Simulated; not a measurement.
# The energy per atom of Ca3Co2O6 (R-3c)

A reference phase for chemical potentials: Ca3Co2O6 (R-3c).

Main program and level: unnamed code; plane-wave PAW DFT, r2SCAN; relaxation of a reference phase for chemical potentials; PAW set soft_1.

In doubt: on Fe and Co compounds r2SCAN can change the orbital order between nearby geometries, unless the shell is half filled, which bears on forces and vibrations.

**1. Starting point**

The structure is trigonal, space group R-3c (No. 167). The conventional cell has a = 9.043 Å, b = 9.043 Å, c = 10.409 Å, α = 90.00°, β = 90.00°, γ = 120.00°. Nearest to Ca lie 8 O at 2.34 to 2.53 Å. Nearest to Co lie 6 O at 1.91 Å. Nearest to Co lie 6 O at 2.05 Å. Nearest to O lie 2 Co at 1.91 to 2.05 Å and 4 Ca at 2.34 to 2.53 Å. Farther neighbours and most contacts between anions are not listed.

**2. Reference phase**

Cell and atoms are relaxed together, until forces and stress fall under their thresholds.

Input file r2scan/input.yaml:

```yaml
crystal:
  lattice:
    - [4.5212982, 2.6103728, 3.4696442]
    - [-4.5212982, 2.6103728, 3.4696442]
    - [0.0, -5.2207455, 3.4696442]
  atoms:
    - { symbol: Ca, position: [0.61876144, 0.25, 0.88123856] }
    - { symbol: Ca, position: [0.25, 0.88123856, 0.61876144] }
    - { symbol: Ca, position: [0.88123856, 0.61876144, 0.25] }
    - { symbol: Ca, position: [0.38123856, 0.75, 0.11876144] }
    - { symbol: Ca, position: [0.11876144, 0.38123856, 0.75] }
    - { symbol: Ca, position: [0.75, 0.11876144, 0.38123856] }
    - { symbol: Co, position: [1.0, 0.0, 0.0], spin: 2.5 }
    - { symbol: Co, position: [0.5, 0.5, 0.5], spin: 2.5 }
    - { symbol: Co, position: [0.25, 0.25, 0.25], spin: 2.5 }
    - { symbol: Co, position: [0.75, 0.75, 0.75], spin: 2.5 }
    - { symbol: O, position: [0.78899049, 0.46200901, 0.59328785] }
    - { symbol: O, position: [0.59328785, 0.78899049, 0.46200901] }
    - { symbol: O, position: [0.46200901, 0.59328785, 0.78899049] }
    - { symbol: O, position: [0.03799099, 0.71100951, 0.90671215] }
    - { symbol: O, position: [0.90671215, 0.03799099, 0.71100951] }
    - { symbol: O, position: [0.71100951, 0.90671215, 0.03799099] }
    - { symbol: O, position: [0.21100951, 0.53799099, 0.40671215] }
    - { symbol: O, position: [0.40671215, 0.21100951, 0.53799099] }
    - { symbol: O, position: [0.53799099, 0.40671215, 0.21100951] }
    - { symbol: O, position: [0.96200901, 0.28899049, 0.09328785] }
    - { symbol: O, position: [0.28899049, 0.09328785, 0.96200901] }
    - { symbol: O, position: [0.09328785, 0.96200901, 0.28899049] }
magnetization:
  spin_polarized: true
basis:
  ecutwfc: 500
  xc_grid: 2
hamiltonian:
  xc: r2scan
  pseudopotentials: { kind: paw, paw: { folder: soft_1 } }
kpoints:
  mp_grid: { grid: [6, 6, 6] }
scf:
  occupations: { method: fermi_dirac, width: 0.05 }
  max_iter: 150
output:
  forces: true
  stress: true
relax:
  f_tol: 0.01
  max_steps: 60
  cell: {}
checkpoint:
  write: "../r2scan.run"
  compress: false
  write_wavefunctions: false
  write_every: 100000
```

Launch:

```console
$ dft run input.yaml --threads 4 --pin off --max-ram 6594MiB --backend cpu --events-out ev --progress --plain --runs-dir out
```

Numbers of over 12 decimals in the logs are rounded to 6 here.

Output:

```text
[... repeated set-up lines and file paths are left out, and long positions are rounded to six places ...]
Engine: dft, aarch64-unknown-linux-gnu
Pseudopotentials: kind: paw
Pseudopotential: Ca, paw, valence charge 10, recommended cutoff 500 eV (meta_gga), soft_1/Ca.paw
Pseudopotential: Co, paw, valence charge 17, recommended cutoff 500 eV (meta_gga), soft_1/Co.paw
Pseudopotential: O, paw, valence charge 6, recommended cutoff 500 eV (meta_gga), soft_1/O.paw
Functional definition: r2SCAN
  parameter k0 = 0.174
  parameter k1 = 0.065
  parameter a1 = 4.9479
  exchange = r2scan_x(k0 = k0, k1 = k1, a1 = a1)
  correlation = r2scan_c
Crystal: 22 atoms, lattice volume = 245.698 Å³
Basis set: ecut = 500 eV, 6235 PW (Γ), exchange–correlation on 96×96×96 points (8 copies of the dense FFT grid, shifted against one another)
Bands: 127, of which v1, the nominal top of the filled ones, is band 100 counted from 1 (99 counted from 0)
Symmetry: 12 space group operations
Space group: R-3c (ITA 167), of the structure as read, at distance tolerance 6.3e-5 Å
Magnetic group: BNS 167.103 (UNI 1333), of the structure as read, at distance tolerance 6.3e-5 Å
k-points: 32 of 216
Non-local potential: Ca, projectors of the file, l = 0: 3, l = 1: 2, l = 2: 2
Non-local potential: Co, projectors of the file, l = 0: 3, l = 1: 2, l = 2: 3, l = 3: 1
Non-local potential: O, projectors of the file, l = 0: 2, l = 1: 2, l = 2: 1
PAW form: soft (Blöchl's): semilocal exchange-correlation on the pseudo side does not see the compensation charge
PAW frozen core: Ca, regenerated for the run's functional (the file was generated under x = pbe(κ = 0.804, μ = 0.219515), c = pbe(β = 0.066725))
PAW frozen core: Co, regenerated for the run's functional (the file was generated under x = pbe(κ = 0.804, μ = 0.219515), c = pbe(β = 0.066725))
PAW frozen core: O, regenerated for the run's functional (the file was generated under x = pbe(κ = 0.804, μ = 0.219515), c = pbe(β = 0.066725))
PAW one-centre angular grid: Ca, 302 points (default); XC on 160 Gauss nodes
PAW one-centre angular grid: Co, 590 points (default); XC on 160 Gauss nodes
PAW one-centre angular grid: O, 302 points (default); XC on 160 Gauss nodes
Initial density: superposition of atomic densities (chi_scale 0.1, normalization cell, long waves kept (reshape's long-wave potential 0.02 eV rms))
Starting moments: Σ|m| = 10 μB on 4 of 22 sites
Initial wavefunctions: pseudopotential atomic-orbital guess
Functional: x = r2scan, c = r2scan; τ floored in thin density (d = 2e-4 eV/Å³)
SCF iter   1: F=—  HF=-38296.458334 eV  |F-HF|=—  |Δ(HF+E_count)|=         —  Δρ=5.89e-2 (↑5.89e-2 ↓4.51e-2)  dr2=1.72e1  dr2_τ=1.47e-1  dr2_m=2.11e0  M=11.626 μB ∫|m|=11.738 μB  β_m=1.00  ethr=3.10e-3  ⟨swp⟩=7.1  Hψ=34898  notcnv=0  defer=391
Mixer restart at iter 1: flushing history
preconditioner: auto → Kerker (q_TF=auto, 2.636 Å⁻¹)  [metal: Δε(μ)=0.003 eV  Ē_g=14.174 eV  σ=0.050 eV  W_gap=0.02  n_scr=80 (ndim 8)  ℏωp=29.6 eV  f_vac=0.000  D(μ)=20.33/eV (n_scr^D=238)]
spin=Collinear: Kerker preconditioning applied to the charge; magnetization (m = ρ↑ − ρ↓) channel mixes plain (no charge-response kernel on spin).
SCF iter   2: F=—  HF=-38295.894124 eV  |F-HF|=—  |Δ(HF+E_count)|=   5.64e-1  Δρ=2.70e-2 (↑2.56e-2 ↓2.70e-2)  dr2=7.07e0  dr2_τ=5.81e-2  dr2_m=1.48e-1  M=11.781 μB ∫|m|=12.057 μB  β_m=1.00  ethr=3.10e-3  ⟨swp⟩=2.2  Hψ=16404  notcnv=0  defer=1040  κ⁻¹=1.0e0(r=1)
SCF iter   3: F=—  HF=-38296.236374 eV  |F-HF|=—  |Δ(HF+E_count)|=   3.42e-1  Δρ=2.04e-2 (↑1.52e-2 ↓2.04e-2)  dr2=3.16e0  dr2_τ=2.06e-2  dr2_m=1.13e-1  M=11.401 μB ∫|m|=11.852 μB  β_m=1.00  ethr=3.10e-3  ⟨swp⟩=3.3  Hψ=13496  notcnv=0  defer=1040  κ⁻¹=5.3e-2(r=2)
SCF iter   4: F=—  HF=-38297.378664 eV  |F-HF|=—  |Δ(HF+E_count)|=    1.14e0  Δρ=8.50e-3 (↑8.50e-3 ↓8.16e-3)  dr2=6.86e-1  dr2_τ=6.27e-3  dr2_m=1.99e-2  M=10.495 μB ∫|m|=11.129 μB  β_m=1.00  ethr=1.58e-3  ⟨swp⟩=2.8  Hψ=16449  notcnv=0  defer=1051  κ⁻¹=1.3e-2(r=3)
SCF iter   5: F=—  HF=-38297.782006 eV  |F-HF|=—  |Δ(HF+E_count)|=   4.03e-1  Δρ=5.81e-3 (↑5.39e-3 ↓5.81e-3)  dr2=2.34e-1  dr2_τ=2.69e-3  dr2_m=2.24e-2  M=9.960 μB ∫|m|=10.608 μB  β_m=1.00  ethr=3.43e-4  ⟨swp⟩=2.8  Hψ=15339  notcnv=0  defer=1053  κ⁻¹=1.2e-2(r=4)
SCF iter   6: F=—  HF=-38301.905699 eV  |F-HF|=—  |Δ(HF+E_count)|=         —  Δρ=6.14e-2 (↑5.69e-2 ↓6.14e-2)  dr2=6.01e-1  dr2_τ=6.14e-2  dr2_m=7.47e0  M=7.999 μB ∫|m|=8.414 μB  β_m=1.00  ethr=1.17e-4  ⟨swp⟩=2.0  Hψ=15543  notcnv=0  defer=1052
Mixer restart at iter 6: flushing history
SCF iter   7: F=—  HF=-38299.932880 eV  |F-HF|=—  |Δ(HF+E_count)|=    1.97e0  Δρ=1.42e-2 (↑3.14e-3 ↓1.42e-2)  dr2=6.30e-1  dr2_τ=2.15e-3  dr2_m=1.15e-1  M=7.998 μB ∫|m|=8.323 μB  β_m=1.00  ethr=2.50e-5  ⟨swp⟩=3.7  Hψ=20806  notcnv=0  defer=1072
SCF iter   8: F=—  HF=-38299.865035 eV  |F-HF|=—  |Δ(HF+E_count)|=   6.78e-2  Δρ=3.58e-3 (↑3.17e-3 ↓3.58e-3)  dr2=1.93e-1  dr2_τ=4.25e-4  dr2_m=9.90e-4  M=7.996 μB ∫|m|=8.323 μB  β_m=1.00  ethr=2.50e-5  ⟨swp⟩=2.1  Hψ=16161  notcnv=0  defer=1210  κ⁻¹=1.0e0(r=1)
SCF iter   9: F=—  HF=-38299.885263 eV  |F-HF|=—  |Δ(HF+E_count)|=   2.02e-2  Δρ=2.04e-3 (↑2.04e-3 ↓2.03e-3)  dr2=7.64e-2  dr2_τ=1.09e-4  dr2_m=1.50e-4  M=7.994 μB ∫|m|=8.321 μB  β_m=1.00  ethr=2.50e-5  ⟨swp⟩=2.0  Hψ=15076  notcnv=0  defer=1216  κ⁻¹=5.0e-2(r=2)
SCF iter  10: F=—  HF=-38299.889542 eV  |F-HF|=—  |Δ(HF+E_count)|=   4.28e-3  Δρ=1.52e-3 (↑1.30e-3 ↓1.52e-3)  dr2=1.75e-2  dr2_τ=8.24e-5  dr2_m=1.94e-4  M=7.989 μB ∫|m|=8.312 μB  β_m=1.00  ethr=2.50e-5  ⟨swp⟩=2.0  Hψ=15516  notcnv=0  defer=1216  κ⁻¹=9.4e-3(r=3)
SCF iter  11: F=—  HF=-38299.893868 eV  |F-HF|=—  |Δ(HF+E_count)|=   4.33e-3  Δρ=1.21e-3 (↑9.39e-4 ↓1.21e-3)  dr2=8.40e-3  dr2_τ=4.43e-5  dr2_m=6.00e-5  M=7.985 μB ∫|m|=8.305 μB  β_m=1.00  ethr=8.76e-6  ⟨swp⟩=2.0  Hψ=15428  notcnv=0  defer=1216  κ⁻¹=1.2e-3(r=4)
SCF iter  12: F=—  HF=-38299.900466 eV  |F-HF|=—  |Δ(HF+E_count)|=   6.60e-3  Δρ=4.59e-4 (↑3.75e-4 ↓4.59e-4)  dr2=1.89e-3  dr2_τ=9.36e-6  dr2_m=1.57e-5  M=7.987 μB ∫|m|=8.308 μB  β_m=1.00  ethr=4.20e-6  ⟨swp⟩=2.0  Hψ=14720  notcnv=0  defer=1216  κ⁻¹=4.9e-4(r=5)
SCF iter  13: F=—  HF=-38299.899481 eV  |F-HF|=—  |Δ(HF+E_count)|=   9.84e-4  Δρ=4.46e-4 (↑2.76e-4 ↓4.46e-4)  dr2=7.08e-4  dr2_τ=4.68e-6  dr2_m=3.71e-5  M=7.988 μB ∫|m|=8.310 μB  β_m=1.00  ethr=9.44e-7  ⟨swp⟩=2.0  Hψ=14631  notcnv=0  defer=1216  κ⁻¹=2.3e-4(r=6)
[...]
SCF iter   8: F=—  HF=-38299.906183 eV  |F-HF|=—  |Δ(HF+E_count)|=   5.98e-8  Δρ=1.34e-6 (↑1.03e-6 ↓1.34e-6)  dr2=4.43e-9  dr2_τ=2.37e-10  dr2_m=2.23e-10  M=7.988 μB ∫|m|=8.307 μB  β_m=1.00  ethr=9.81e-12  ⟨swp⟩=1.0  Hψ=8128  notcnv=0  κ⁻¹=4.0e-7(r=7)
SCF iter   9: F=—  HF=-38299.906183 eV  |F-HF|=—  |Δ(HF+E_count)|=   9.01e-8  Δρ=9.31e-7 (↑8.55e-7 ↓9.31e-7)  dr2=2.55e-9  dr2_τ=1.40e-10  dr2_m=5.45e-11  M=7.988 μB ∫|m|=8.307 μB  β_m=1.00  ethr=2.21e-12  ⟨swp⟩=2.0  Hψ=14462  notcnv=0  κ⁻¹=1.9e-7(r=8)
SCF iter  10: F=—  HF=-38299.906183 eV  |F-HF|=—  |Δ(HF+E_count)|=   7.65e-8  Δρ=1.17e-6 (↑7.91e-7 ↓1.17e-6)  dr2=5.14e-9  dr2_τ=5.81e-11  dr2_m=1.12e-10  M=7.988 μB ∫|m|=8.307 μB  β_m=1.00  ethr=1.28e-12  ⟨swp⟩=3.0  Hψ=17550  notcnv=0  κ⁻¹=1.6e-6(r=8)
SCF iter  11: F=—  HF=-38299.906183 eV  |F-HF|=—  |Δ(HF+E_count)|=   1.69e-9  Δρ=3.30e-7 (↑3.30e-7 ↓3.12e-7)  dr2=4.95e-10  dr2_τ=6.31e-12  dr2_m=9.18e-12  M=7.988 μB ∫|m|=8.307 μB  β_m=1.00  ethr=1.28e-12  ⟨swp⟩=2.0  Hψ=14546  notcnv=0  κ⁻¹=2.6e-6(r=8)
SCF iter  12: F=—  HF=-38299.906183 eV  |F-HF|=—  |Δ(HF+E_count)|=  2.04e-10  Δρ=1.14e-7 (↑1.14e-7 ↓1.12e-7)  dr2=6.89e-11  dr2_τ=5.22e-13  dr2_m=5.37e-12  M=7.988 μB ∫|m|=8.307 μB  β_m=1.00  ethr=1.00e-12  ⟨swp⟩=1.5  Hψ=8383  notcnv=0  κ⁻¹=3.0e-6(r=8)
SCF iter  13: F=—  HF=-38299.906183 eV  |F-HF|=—  |Δ(HF+E_count)|=  2.91e-11  Δρ=2.29e-7 (↑1.24e-7 ↓2.29e-7)  dr2=2.30e-10  dr2_τ=8.86e-13  dr2_m=8.11e-12  M=7.988 μB ∫|m|=8.307 μB  β_m=1.00  ethr=1.00e-12  ⟨swp⟩=2.0  Hψ=8423  notcnv=0  κ⁻¹=5.0e-6(r=8)
SCF iter  14: F=—  HF=-38299.906183 eV  |F-HF|=—  |Δ(HF+E_count)|=  2.91e-11  Δρ=4.31e-8 (↑3.41e-8 ↓4.31e-8)  dr2=5.86e-12  dr2_τ=4.60e-14  dr2_m=1.46e-13  M=7.988 μB ∫|m|=8.307 μB  β_m=1.00  ethr=1.00e-12  ⟨swp⟩=1.0  Hψ=8128  notcnv=0  κ⁻¹=2.5e-5(r=8)
SCF iter  15: F=-38299.906183 eV  HF=-38299.906183 eV  |F-HF|=7.28e-11  |Δ(HF+E_count)|=  6.55e-11  Δρ=1.53e-7 (↑5.22e-8 ↓1.53e-7)  dr2=8.72e-11  dr2_τ=2.34e-13  dr2_m=7.43e-12  M=7.988 μB ∫|m|=8.307 μB  ethr=1.00e-12  ⟨swp⟩=2.1  Hψ=22855  notcnv=0
SCF 5 converged in 15 iterations: F = -38299.906183 eV  dr2 = 8.72e-11
relax step   5: F+E_penalty+E_count = -38299.90618289 eV  Δ(F+E_penalty+E_count) = +8.406e-4 eV  max|allowed force component| = 1.109e-3 eV/Å  Δτ_max = 0.0000 Å  P = +0.002 GPa  Ω = 244.563 Å³  stress off target by 2.53e-3 GPa  SCF on the basis re-selected at this cell (its energy is not comparable with the rows above)  (15 SCF iters)
basis re-selected at this cell: Δ(F+E_penalty+E_count) = +8.406e-4 eV, ΔP = +0.001 GPa vs the last step (what re-selecting the basis moved, of the pressure what is left beyond the Pulay correction that the steps carried, after the strain that the cell walked [...]
an SCF from ferrimagnetic starting moments (0.00, 0.00, 0.00, 0.00, 0.00, 0.00, 2.50, 2.50, -2.90, 2.90, 0.00, 0.00, 0.00, 0.00, 0.00, 0.00, 0.00, 0.00, 0.00, 0.00, 0.00, 0.00 Bohr magnetons, atom by atom) was not made, so that it is not known whether that [...]
SCF converged after 15 iterations
Stability not checked: this state was not tested for a lower state beside it, because the mixer in use, unlike msr1, does not test its closes by its own steps (another_mixer; see scf.mixing.algorithm and scf.lower_state_search)
Magnetization: 7.9877 μB (103.9938 up, 96.0062 down)
Absolute magnetization: 8.3181 μB (∫|ρ↑−ρ↓|, with the PAW one-centre terms)
Spin contamination: 0.0311 ħ² per cell (⟨S²⟩ above its minimum at these occupations)
Per-site moments (μB) at R_I (Å): [(0.00323501, 0.961598), (0.00323501, 0.961598), (0.00323501, 0.961598), [... 19 left out ...]
Free energy (F): -38299.906183 eV
Harris-Foulkes:  -38299.906183 eV  (|F-HF|=7.28e-11)
Internal energy: -38299.862579 eV  (E = F + TS)
E sigma→0 (E₀):  -38299.884381 eV
Entropy (-TS):   -0.043604 eV (-1.982 meV/atom)
Fermi energy:    10.731757 eV
--- Per-component energies (eV) ---
  E_band       = -2117.331416
  E_kinetic    = 4731.490032
  E_local      = -22851.458738  (includes V_loc(G=0)·N_el)
  E_nonlocal   = 2901.499955
  E_hartree    = 9504.424086
  E_xc         = -1970.950608
  E_vxc        = -2829.909442  (∫ρ·V_xc dr)
  E_paw        = -13528.162150  (= ΣΔE_a)
  E_vpaw       = -3256.696813  (= ΣTr[D̂ρ^β])
  E_aug_tail   = 0.002867  (compensation charges beyond the density's cutoff)
  E_vtau       = 178.893249  (kinetic-family band-sum trace: ∫τ·v_τ [+ j·A + Jᵃ·Aᵃ] dr)
  E_ewald      = -17083.819914
  E_core_change = -2.888108  (= ΣΔE_core)
  E_smearing   = -0.043604  (= −TS)
  E_closure    = 0.000000  (closes the sum)
  Σ components = -38299.906183   (vs F -38299.906183, Δ=0.00e0)
--- Forces (eV/Å), atoms counted from 1 ---
  atom   1  Ca     0.00055469     0.00096076    -0.00000000
  atom   2  Ca     0.00055469    -0.00096076     0.00000000
  atom   3  Ca    -0.00110939    -0.00000000    -0.00000000
  atom   4  Ca    -0.00055469    -0.00096076     0.00000000
  atom   5  Ca     0.00110939     0.00000000    -0.00000000
  atom   6  Ca    -0.00055469     0.00096076    -0.00000000
  atom   7  Co     0.00000000    -0.00000000     0.00000000
  atom   8  Co     0.00000000     0.00000000     0.00000000
  atom   9  Co     0.00000000     0.00000000     0.00000000
  atom  10  Co    -0.00000000    -0.00000000    -0.00000000
  atom  11  O     -0.00016249    -0.00053778    -0.00002060
  atom  12  O      0.00054697     0.00012817    -0.00002060
  atom  13  O     -0.00038448     0.00040961    -0.00002060
  atom  14  O     -0.00016249     0.00053778     0.00002060
  atom  15  O     -0.00038448    -0.00040961     0.00002060
  atom  16  O      0.00054697    -0.00012817     0.00002060
  atom  17  O      0.00016249     0.00053778     0.00002060
  atom  18  O     -0.00054697    -0.00012817     0.00002060
  atom  19  O      0.00038448    -0.00040961     0.00002060
  atom  20  O      0.00016249    -0.00053778    -0.00002060
  atom  21  O     -0.00054697     0.00012817    -0.00002060
  atom  22  O      0.00038448     0.00040961    -0.00002060
  max |Σ_I F_I| component: 7.16e-18 eV/Å
--- Stress (GPa, compression-positive) ---
        0.002527      -0.000000       0.000000
       -0.000000       0.002527      -0.000000
        0.000000      -0.000000       0.001673
  P = ⅓ Tr σ = 0.0022 GPa (0.022 kbar)
--- Relaxed structure (4 steps of the walk, 4 accepted, 1 SCFs on fresh bases) ---
  F+E_penalty+E_count = -38299.90618289 eV   max|allowed force component| = 1.109e-3 eV/Å   (the final SCF, on the basis selected at the relaxed cell)
  cell:  # Å, volume = 244.5628 Å³
    - [4.515014, 2.606745, 3.463232]
    - [-4.515014, 2.606745, 3.463232]
    - [0, -5.213489, 3.463232]
  atoms:
    - { symbol: Ca, position: [0.618433, 0.250000, 0.881567] }
    - { symbol: Ca, position: [0.250000, 0.881567, 0.618433] }
    - { symbol: Ca, position: [0.881567, 0.618433, 0.250000] }
    - { symbol: Ca, position: [0.381567, 0.75, 0.118433] }
    - { symbol: Ca, position: [0.118433, 0.381567, 0.75] }
    - { symbol: Ca, position: [0.75, 0.118433, 0.381567] }
    - { symbol: Co, position: [1.0, 0.0, 5.551115123125783e-17] }
    - { symbol: Co, position: [0.5, 0.5, 0.500000] }
    - { symbol: Co, position: [0.25, 0.25, 0.250000] }
    - { symbol: Co, position: [0.75, 0.75, 0.750000] }
    - { symbol: O, position: [0.788445, 0.461098, 0.593277] }
    - { symbol: O, position: [0.593277, 0.788445, 0.461098] }
    - { symbol: O, position: [0.461098, 0.593277, 0.788445] }
    - { symbol: O, position: [0.038902, 0.711555, 0.906723] }
    - { symbol: O, position: [0.906723, 0.038902, 0.711555] }
    - { symbol: O, position: [0.711555, 0.906723, 0.038902] }
    - { symbol: O, position: [0.211555, 0.538902, 0.406723] }
    - { symbol: O, position: [0.406723, 0.211555, 0.538902] }
    - { symbol: O, position: [0.538902, 0.406723, 0.211555] }
    - { symbol: O, position: [0.961098, 0.288445, 0.093277] }
    - { symbol: O, position: [0.288445, 0.093277, 0.961098] }
    - { symbol: O, position: [0.093277, 0.961098, 0.288445] }
```

The job ended after 8.4 min (4 threads of Arm Neoverse V2, shared host; peak memory 2.5 GiB).

Step by step:

```
step  energy less that of the first step (eV)  largest force component (eV/Å)  pressure (GPa)  volume (Å³)
   1                                   0.0000                          0.0739           -0.77       245.70
   2                                  -0.0054                          0.0365           -0.11       244.53
   3                                  -0.0063                          0.0105            0.03       244.57
   4                                  -0.0064                          0.0011            0.00       244.56
  5*                                  -0.0055                          0.0011            0.00       244.56
```

Relaxation steps marked * repeat the geometry before them on a plane-wave basis chosen anew for their cell, so energy and pressure can jump there.

The run keeps the 12 symmetry operations that it works with, so distortions that break them were not tested.

```csv
"conventional cell, symmetrised",before,after,change
a (Å),9.043,9.030,-0.1 %
b (Å),9.043,9.030,-0.1 %
c (Å),10.409,10.390,-0.2 %
volume (Å³/atom),11.17,11.12,-0.5 %
```

The relaxed structure:

```xyz
22
Lattice="4.5150 2.6067 3.4632 -4.5150 2.6067 3.4632 0.0000 -5.2135 3.4632" Properties=species:S:1:pos:R:3 pbc="T T T"
Ca    1.6635   -2.3323    6.0607
Ca   -2.8515   -0.2745    6.0607
Ca    1.1881    2.6067    6.0607
Ca   -1.6635    2.3323    4.3290
Ca   -1.1881   -2.6067    4.3290
Ca    2.8515    0.2745    4.3290
Co    4.5150    2.6067    3.4632
Co    0.0000    0.0000    5.1948
Co    0.0000    0.0000    2.5974
Co    0.0000    0.0000    7.7923
O     1.4780    0.1642    6.3821
O    -0.8812    1.1979    6.3821
O    -0.5968   -1.3621    6.3821
O    -3.0370   -2.7709    5.7392
O     3.9182   -1.2447    5.7392
O    -0.8812    4.0156    5.7392
O    -1.4780   -0.1642    4.0076
O     0.8812   -1.1979    4.0076
O     0.5968    1.3621    4.0076
O     3.0370    2.7709    4.6505
O     0.8812   -4.0156    4.6505
O    -3.9182    1.2447    4.6505
```

Numbers from this step:

```
total moment                          : 7.988 μB
integral of the absolute spin density : 8.318 μB
spin contamination                    : 0.03108
energy per atom on the program's zero : -1740.9038 eV
```

Site moment by atom:

```
atom  site moment (μB)
 Ca1              0.00
 Ca2              0.00
 Ca3              0.00
 Ca4              0.00
 Ca5              0.00
 Ca6              0.00
 Co7              0.09
 Co8              0.09
 Co9              2.84
Co10              2.84
 O11              0.15
 O12              0.15
 O13              0.15
 O14              0.15
 O15              0.15
 O16              0.15
 O17              0.15
 O18              0.15
 O19              0.15
 O20              0.15
 O21              0.15
 O22              0.15
```

The relaxation ends with a largest force component of 0.0011 eV/Å and a pressure of 0.00 GPa.

**3. Results**

```json
{
  "formation energy from Ca (fcc), Co (hcp) and O (O2 molecule)": "-2.358 eV/atom",
  "volume per atom, start and end": "11.17 and 11.12 Å³",
  "cell vectors at the end, lengths": "6.259, 6.259, 6.259 Å",
  "total moment per atom": "0.36 μB"
}
```

What this shows: The cell shrank by 0.5 % in volume. First to last step the energy falls by 0.006 eV, across changes of basis; the largest move, 0.007 Å, is that of O12 and 11 other atoms alike. The energy per atom is on the program's own zero and has a meaning only in differences between runs alike. One magnetic start was tried, so a lower magnetic order may exist.

[Logs are printed without paths, hosts, clocks, repeated set-up lines and the standing remarks that a program may print on its own settings, such as how far it seeks lower states.]

[Elemental Th, Pa, Ac and Ra were run at their measured lattice, without relaxation.]

[Hosts, paths, dates, database ids (printed as entryN), source tags and the programs' standing remarks are cut or masked in the printed files.]
